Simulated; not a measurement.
# RbMoPClO5: exchange against the Hubbard U, a fit and a prediction

One exchange coupling of RbMoPClO5 was computed for several values of U. Fit a simple law to all rows but one, and predict the row left out.

Method: PBEsol with U = 2 eV on Mo d; plane-wave spin-polarised DFT, collinear, default PAW files, exchange couplings from one run's states.

## (1) Starting point

The structure is tetragonal, space group P4/nmm (No. 129). The conventional cell has a = 6.574 Å, b = 6.574 Å, c = 7.638 Å, α = 90.00°, β = 90.00°, γ = 90.00°. Nearest to Rb lie 4 O at 3.12 Å and 4 Cl at 3.33 Å. Nearest to Mo lie 5 O at 1.70 to 2.07 Å and 1 Cl at 2.61 Å. Nearest to P lie 4 O at 1.55 Å. Nearest to Cl lie 1 Mo at 2.61 Å and 4 Rb at 3.33 Å. Nearest to O lie 1 P at 1.55 Å and 1 Mo at 2.07 Å and 1 Rb at 3.12 Å. Nearest to O lie 1 Mo at 1.70 Å. Farther neighbours and most contacts between anions are not listed.

## (2) The reference run

File input.yaml:

```yaml
crystal:
  lattice:
    - [6.573774, 0.0, 0.0]
    - [0.0, 6.573774, 0.0]
    - [0.0, 0.0, 7.637726]
  atoms:
    - { symbol: Rb, position: [0.0, 0.0, 0.5] }
    - { symbol: Rb, position: [0.5, 0.5, 0.5] }
    - { symbol: Mo, position: [0.5, 0.0, 0.090752], spin: 0.4 }
    - { symbol: Mo, position: [0.0, 0.5, 0.909248], spin: 0.4 }
    - { symbol: P, position: [0.5, 0.5, 0.0] }
    - { symbol: P, position: [0.0, 0.0, 0.0] }
    - { symbol: Cl, position: [0.0, 0.5, 0.567392] }
    - { symbol: Cl, position: [0.5, 0.0, 0.432608] }
    - { symbol: O, position: [0.186877, 0.0, 0.123806] }
    - { symbol: O, position: [0.5, 0.313123, 0.123806] }
    - { symbol: O, position: [0.5, 0.0, 0.867846] }
    - { symbol: O, position: [0.813123, 0.0, 0.123806] }
    - { symbol: O, position: [0.313123, 0.5, 0.876194] }
    - { symbol: O, position: [0.686877, 0.5, 0.876194] }
    - { symbol: O, position: [0.0, 0.186877, 0.876194] }
    - { symbol: O, position: [0.5, 0.686877, 0.123806] }
    - { symbol: O, position: [0.0, 0.5, 0.132154] }
    - { symbol: O, position: [0.0, 0.813123, 0.876194] }
magnetization:
  spin_polarized: true
kpoints:
  mp_grid: { grid: [6, 6, 4] }
  band_path:
    path:
      - [0.0, 0.0, 0.0]
      - [0.0, 0.5, 0.0]
      - [0.5, 0.5, 0.0]
      - [0.0, 0.0, 0.0]
      - [0.0, 0.0, 0.5]
      - [0.0, 0.5, 0.5]
      - [0.5, 0.5, 0.5]
    npoints: 11
hamiltonian:
  xc: pbesol
  hubbard:
    sites: [{ species: Mo, l: d, u_eff: 2.0, starting_ns: occupation_matrices }]
    projectors: ortho-atomic
scf:
  occupations: { method: fermi_dirac, width: 0.1 }
  lower_state_search: "off"
output:
  write_bands: true
  eigenstates:
    nscf_kmesh: { grid: [6, 6, 4] }
    top_band: c130
    exchange_couplings: { magnetic: [{ species: Mo }] }
checkpoint:
  read: ground.run
```

The run is started by

```
> dft run input.yaml --threads 16 --pin off --max-ram 30720MiB --backend cpu --events-out ev --progress --plain --runs-dir out
```

Numbers of over 12 decimals in the logs are rounded to 6 here.

The program printed:

```text
[...]
k-point 0 ↑: bands = [... 61 lower, 2.5941, 2.5941, 2.8448, 4.0306, 4.4866, 5.8444, 5.8444, 5.9532, ... 15 higher]
  k-point 1 ↑: bands = [... 61 lower, 2.6056, 2.6056, 2.8446, 4.0306, 4.4857, 5.8167, 5.8167, 5.9339, ... 15 higher]
  k-point 2 ↑: bands = [... 61 lower, 2.6147, 2.6147, 2.8441, 4.0306, 4.4847, 5.7891, 5.7891, 5.9148, ... 15 higher]
  k-point 29 ↓: bands = [... 61 lower, 2.1879, 2.4575, 2.4575, 5.9846, 5.9846, 6.0192, 6.0192, 6.2378, ... 15 higher]
Occupation matrices written to <dir>
[key lines of the parts left out:]
SCF converged after 13 iterations
Magnetization: 1.9999 μB (66.0000 up, 64.0000 down)
Free energy (F): -25446.444649 eV
Fermi energy:    4.956674 eV
```

Wall time 6 min (16 threads of Arm Neoverse V1, shared host); peak memory 5.6 GiB.

The state is ferromagnetic, the couplings are taken by the formula for constrained moments, and E = −Σ J_ij e_i·e_j over ordered pairs of unit vectors. The series follows the Mo–Mo pairs at 6.57 Å that are the strongest in this run. The other runs read the same saved state with another U_eff and converge it again.

## (3) The series

| U (eV) | J (meV) | mean-field temperature (K) | largest moment (μB) | cheapest rotation on the mesh | gap |
| --- | --- | --- | --- | --- | --- |
| 0 | -1.07 | 34.1 | 0.40 | negative | open |
| 1.2 | ? | ? | ? | ? | ? |
| 2 | -0.5611 | 17.6 | 0.42 | negative | open |
| 2.8 | -0.4545 | 14.2 | 0.43 | negative | open |

The cheapest rotation is the lowest energy of a small turn of the moments; a negative one marks a state that is not the lowest by its couplings. Wanted: J at U = 1.2 eV.

## (4) The fit

As a first guess: antiferromagnetic exchange by virtual hops, direct or through an anion, goes as t²/(U + Δ) in its simplest form, with a hopping t and an offset Δ that U does not change. Then 1/|J| is a straight line in U: 1/|J| = a + b U.

| x = U | y = 1/\|J\| | x − x̄ | y − ȳ | fit |
| --- | --- | --- | --- | --- |
| 0 | 0.9346 | -1.60 | -0.704 | 0.9245 |
| 2 | 1.782 | 0.400 | 0.143 | 1.818 |
| 2.8 | 2.200 | 1.2 | 0.561 | 2.175 |

With x̄ = 1.600 and ȳ = 1.639, least squares gives b = Σ(x − x̄)(y − ȳ)/Σ(x − x̄)² = 0.4466 and a = ȳ − b x̄ = 0.9245. At x = 1.2 the line gives y = 1.460, so J = -0.685 meV.

## (5) What came out

```json
{"J predicted by the fit": "-0.685 meV", "J of the withheld run": "-0.716 meV", "mean-field temperature of the withheld run": "22.5 K", "largest moment of the withheld run": "0.412 μB", "its cheapest rotation and gap": "negative, open"}
```

In words: The fit predicts -0.685 meV, and the withheld run gave -0.716 meV: a miss of 4.4 %. The line holds the rows used within 2 % of J. No offset Δ is read from this fit. In 4 of the 4 runs the program gave no Tyablikov temperature (state not lowest). In every row the state is not the lowest by its own couplings, so another order may lie lower. Where the cheapest rotation is negative the state is not the lowest by its own couplings, or nearly so, and the mean-field temperature can be that of another order; the fit is made on J alone.

To bear in mind: Temperatures are mean-field values for classical spins, which lie above the model's own transition. Against total energies, these couplings put the other orders at 1.2 meV («antiferro +−», self-consistent 1.1) a magnetic atom above «ferro ++» (free energies at a smearing of 0.1 eV; pairs out to 10.2 Å, the last 1 Å of which moves the sums by up to 0.0015 meV; q in fractions of the reciprocal vectors of the smallest cell). The cell is a computed entry of a database, at its computed volume; whether it is the phase that this substance takes at low temperature was not checked, so the results belong to this structure alone. Left out of this account: 9 Monte Carlo runs that failed a check (kept pairs that miss the full mean field or do not join the spins in all directions, a cold end out of equilibrium, or a doubtful anisotropy). The self-consistent state leaves out spin–orbit coupling, though moments sit on 4d or 5d atoms. The program's own search for lower states was off in the run that this rests on.

[Logs and program files are shortened in this print: banners, set-up blocks, solver, clock and traceback lines can be left out without a mark of their own.]

[Logs are printed without paths, hosts, clocks, repeated set-up lines and the standing remarks that a program may print on its own settings, such as how far it seeks lower states.]

[Hosts, paths, dates, database ids (printed as entryN), source tags and the programs' standing remarks are cut or masked in the printed files.]

[Where a cell is said to come from a database of computed structures, the database is the Materials Project.]
